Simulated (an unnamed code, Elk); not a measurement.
**PbO2 (model structure) sheet: optical absorption**

Wanted: the polarisability per area and the absorbance of a PbO2 (model structure) sheet. The cell was made here by substitution or stacking, whether or not such a phase is known. The cell is first relaxed with the unnamed code.

Calculated with Elk 11.2.3 (patched build); DFT, PBE, all-electron APW+lo, Dirac cores, scalar-relativistic bands, independent-particle optical response without local fields.

Report form: the programs' logs are mostly left out.

## Step 1: Starting point

The cell holds 3 atoms: 1 Pb and 2 O. Cell: a = 3.309 Å, b = 3.309 Å, c = 27.956 Å, α = 90.0°, β = 90.0°, γ = 60.0°. All Sn replaced by Pb in a single layer of SnO2. Vacuum lies along c. The height across the vacuum is the one that the program set for its solve, not the one typed.

## Step 2: Relaxation

Spectra hang on bond lengths, so the cell is first brought to its minimum.

This step: DFT, PBE, plane-wave PAW, default files, scalar-relativistic, relaxation (unnamed code).

The input, input.yaml:

```yaml
crystal:
  lattice:
    - [3.3093720308, -2.9e-09, 0.0]
    - [1.6546860179, 2.8660002478, 0.0]
    - [0.0, 0.0, 18.03074667]
  atoms:
    - { symbol: Pb, position: [0.3333333333, 0.3333333333, 0.5] }
    - { symbol: O, position: [0.0, 0.0, 0.44237743] }
    - { symbol: O, position: [0.6666666667, 0.6666666667, 0.55762257] }
  periodic: [true, true, false]
kpoints:
  mp_grid: { grid: [8, 8, 1] }
scf:
  occupations: { method: fermi_dirac, width: 0.05 }
hamiltonian:
  xc: pbe
output:
  forces: true
  stress: true
relax:
  f_tol: 0.02
  max_steps: 50
  cell: {}
```

Run with:

```bash
$ dft run input.yaml --threads 4 --pin off --max-ram 8192MiB --backend cpu --events-out ev --progress --plain --runs-dir out
```

It took 5.5 s on 4 threads of Arm Neoverse V2, shared host; peak memory 0.51 GiB; 18 s of CPU time.

With the open boundary the program solves in a cell lengthened to 28.0 Å along the normal; volumes below are of that cell.

Relaxation path:

```
step  energy less that of the first step (eV)  largest force component (eV/Å)  volume (Å³)
   1                                   0.0000                          0.8318       265.15
   2                                  -0.1234                          0.0346       279.37
   3                                  -0.1233                          0.0228       281.21
   4                                  -0.1234                          0.0028       281.12
  5*                                  -0.1357                          0.0017       281.12
   6                                  -0.1355                          0.0004       282.06
  7*                                  -0.1359                          0.0004       282.06
```

Relaxation steps marked * repeat the geometry before them on a plane-wave basis chosen anew for their cell, so energy and pressure can jump there.

Forces are held to the 12 operations that the run works with; a distortion that breaks them can't arise in this run.

```
cell as run  before  after  change
      a (Å)   3.309  3.413  +3.1 %
      b (Å)   3.309  3.413  +3.1 %
```

The atoms that moved most (Å, along periodic axes as changes of fractional coordinates times the final cell, across vacuum about the mean position):

```
atom     dx     dy      dz  length
  O3  0.000  0.000   0.023   0.023
  O2  0.000  0.000  -0.023   0.023
```

Final coordinates:

```
Pb O
1.0
     3.41327    0.00000    0.00000
     1.70663    2.95597    0.00000
     0.00000    0.00000   27.95591
Pb O
1 2
Direct
  0.33333 0.33333 0.32249
  0.00000 0.00000 0.28450
  0.66667 0.66667 0.36047
```

The relaxation ends with a largest force component of 4.1e-4 eV/Å.

## Step 3: Ground state

First the ground state: is it a metal or has it a gap?

This step: DFT, PBE, all-electron APW+lo, Dirac cores, scalar-relativistic bands, ground state (Elk 11.2.3 (patched build)).

The cell differs from the one that the last finished run ended in (c 27.956 → 18.031 Å).

The input, elk.in:

```
tasks
  0
  120

xctype
  20

nempty
  30

lorbcnd
  .true.

rgkmax
  7.0

swidth
  0.0018375

maxscl
  100

epsengy
  1e-05

sppath
  './'

avec
  6.450137400574 -0.000000005671 0.000000000000
  3.225068705198 5.585982843961 0.000000000000
  0.000000000000 0.000000000000 34.073173028808

atoms
  2
  'Pb.in'
  1
  0.333333333333 0.333333333333 0.500000000000   0.000 0.000 0.000
  'O.in'
  2
  0.000000000000 1.000000000000 0.441104628000   0.000 0.000 0.000
  0.666666666667 0.666666666667 0.558895372000   0.000 0.000 0.000

ngridk
  19 19 1
```

Run with:

```bash
$ OMP_NUM_THREADS=4 elk
```

This step gave:

| Quantity | Value |
| --- | --- |
| total energy | -21079 Ha |
| Fermi energy | -4.670 eV |
| DOS at the Fermi level | 8.84e-6 states/eV/cell |
| gap on the k-mesh | 1.289 eV |
| direct gap on the mesh | 1.652 eV |

There is a gap, 1.29 eV on this mesh (points off the mesh can give less), so no carriers' term is needed.

## Step 4: Independent particles

With the density converged, the vertical transitions are summed over the zone.

This step: DFT, PBE, all-electron APW+lo, Dirac cores, scalar-relativistic bands, independent-particle optical response without local fields (Elk 11.2.3 (patched build)).

elk.in: that of step 3 with these lines changed.

```diff
@@ -1,4 +1,7 @@
 tasks
-  0
-  120
+  121
+
+optcomp
+  1 1
+  3 3
 
@@ -17,9 +20,7 @@
 swidth
-  0.0018375
+  0.0036749
 
-maxscl
-  100
-
-epsengy
-  1e-05
+wplot
+  400 100 0
+  0.0 0.55124
```

Run with:

```bash
$ OMP_NUM_THREADS=4 elk
```

This step gave:

- static polarisability along x: 2.129 Å
- strongest absorbance peak: 6.855 eV
- peak absorbance: 16.31 %

Values under the direct gap are tails of Lorentzian lines. The absorbance of the free sheet, E ∥ x by photon energy; read off at these points:

```
photon energy (eV)  absorbance of the free sheet, E ∥ x (%)
              0.00                                        0
              0.50                                  0.00419
              1.00                                   0.0205
              1.50                                   0.0794
              2.00                                    0.530
              2.50                                     2.51
              3.00                                     4.41
              3.50                                     4.49
              4.00                                     3.31
              4.50                                     4.13
              5.00                                     4.56
              5.50                                     6.52
              5.85                                     11.1
              6.00                                     10.1
              6.50                                     10.6
              6.86                                     16.3
              7.00                                     14.4
              7.50                                     4.47
              7.69                                     5.73
              8.00                                     3.16
              8.50                                     2.86
              9.00                                     3.41
              9.50                                     2.60
             10.00                                     4.12
             10.50                                     4.71
             11.00                                     6.33
             11.44                                     8.11
             11.50                                     7.89
             12.00                                     5.47
             12.50                                     4.29
             13.00                                     4.89
             13.50                                     5.63
             14.00                                     6.12
             14.50                                     4.67
```

The Im polarisability per area, E ∥ x has structure finer than the step of the table below, so its rows give means over 0.5 eV, whole bins alone (the curve runs from 0 to 15.0 eV). Peaks (eV: height): 2.62: 2.59, 2.92: 2.59, 3.41: 2.29, 5.85: 3.37, 6.86: 4.50, 11.44: 1.21.

Values under the direct gap are tails of Lorentzian lines. Table of Im polarisability per area, E ∥ x by photon energy; means over each step:

```
photon energy (eV)  Im polarisability per area, E ∥ x (Å)
               0.5                                 0.0133
               1.0                                 0.0331
               1.5                                  0.101
               2.0                                  0.412
               2.5                                   1.60
               3.0                                   2.04
               3.5                                   1.79
               4.0                                   1.54
               4.5                                   1.47
               5.0                                   1.51
               5.5                                   2.44
               6.0                                   2.93
               6.5                                   2.85
               7.0                                   3.42
               7.5                                   1.38
               8.0                                  0.758
               8.5                                  0.648
               9.0                                  0.581
               9.5                                  0.470
              10.0                                  0.709
              10.5                                  0.758
              11.0                                  0.941
              11.5                                   1.08
              12.0                                  0.727
              12.5                                  0.575
              13.0                                  0.604
              13.5                                  0.688
              14.0                                  0.674
              14.5                                  0.557
```

The Re polarisability per area, E ∥ x by photon energy:

photon energy (eV), Re polarisability per area, E ∥ x (Å) and a bar from the least value:
```
      0.0       2.13 ######################
      0.5       2.16 ######################
      1.0       2.27 #######################
      1.5       2.52 ########################
      2.0       2.89 ##########################
      2.5       3.64 ##############################
      3.0       1.73 ####################
      3.5       1.11 #################
      4.0       1.44 ##################
      4.5       1.25 #################
      5.0       1.36 ##################
      5.5       2.12 ######################
      6.0       0.49 #############
      6.5       0.92 ################
      7.0      -2.04 
      7.5      -1.56 ###
      8.0      -0.78 #######
      8.5      -0.60 ########
      9.0      -0.43 ########
      9.5      -0.06 ##########
     10.0       0.05 ###########
     10.5       0.05 ###########
     11.0       0.22 ############
     11.5      -0.36 #########
     12.0      -0.36 #########
     12.5      -0.31 #########
     13.0      -0.17 ##########
     13.5      -0.20 ##########
     14.0      -0.34 #########
     14.5      -0.30 #########
```

## Step 5: Summary of results

| Quantity | Value |
| --- | --- |
| static polarisability along x | 2.13 Å |
| strongest absorbance peak | 6.85 eV |
| peak absorbance | 16.3 % |

At this level (PBE, independent particles) the PbO2 sheet has a static in-plane polarisability of 2.13 Å and absorbs 1.1 % of green light at normal incidence. In the base run the highest peak of the absorbance is 16.3 % of normally incident light, at 6.85 eV (E ∥ x, up to 15 eV). On the mesh the gap is 1.29 eV and the least direct gap 1.65 eV, so on this mesh the band edges lie at different points. Excitons and phonon-assisted transitions are missing, and so are local fields; PBE gaps are as a rule too small, which pulls the onset down and the polarisability up, while the missing spin-orbit coupling works the other way with such heavy atoms. Spin-orbit coupling is left out although heavy atoms are present. The sum runs over mesh points, so small or evenly spaced maxima can still be ripples of the mesh. In the base run the cell is 18.0 Å high, and the in-plane polarisability is (ε − 1) times that height over 4π; a run in another cell uses its own height. The mesh misses the corner K of the hexagonal zone, so gaps read from it can be too wide where band edges lie there. Besides steps told in other documents, this task had 3 steps that ran out of time; those not told in a step above aren't shown.

[Machine, clock and banner lines and Python warnings are left out of the logs.]

[Logs are printed without paths, hosts, clocks, repeated set-up lines and the standing remarks that a program may print on its own settings, such as how far it seeks lower states.]

[Hosts, paths, dates, database ids (printed as entryN), source tags and the programs' standing remarks are cut or masked in the printed files.]
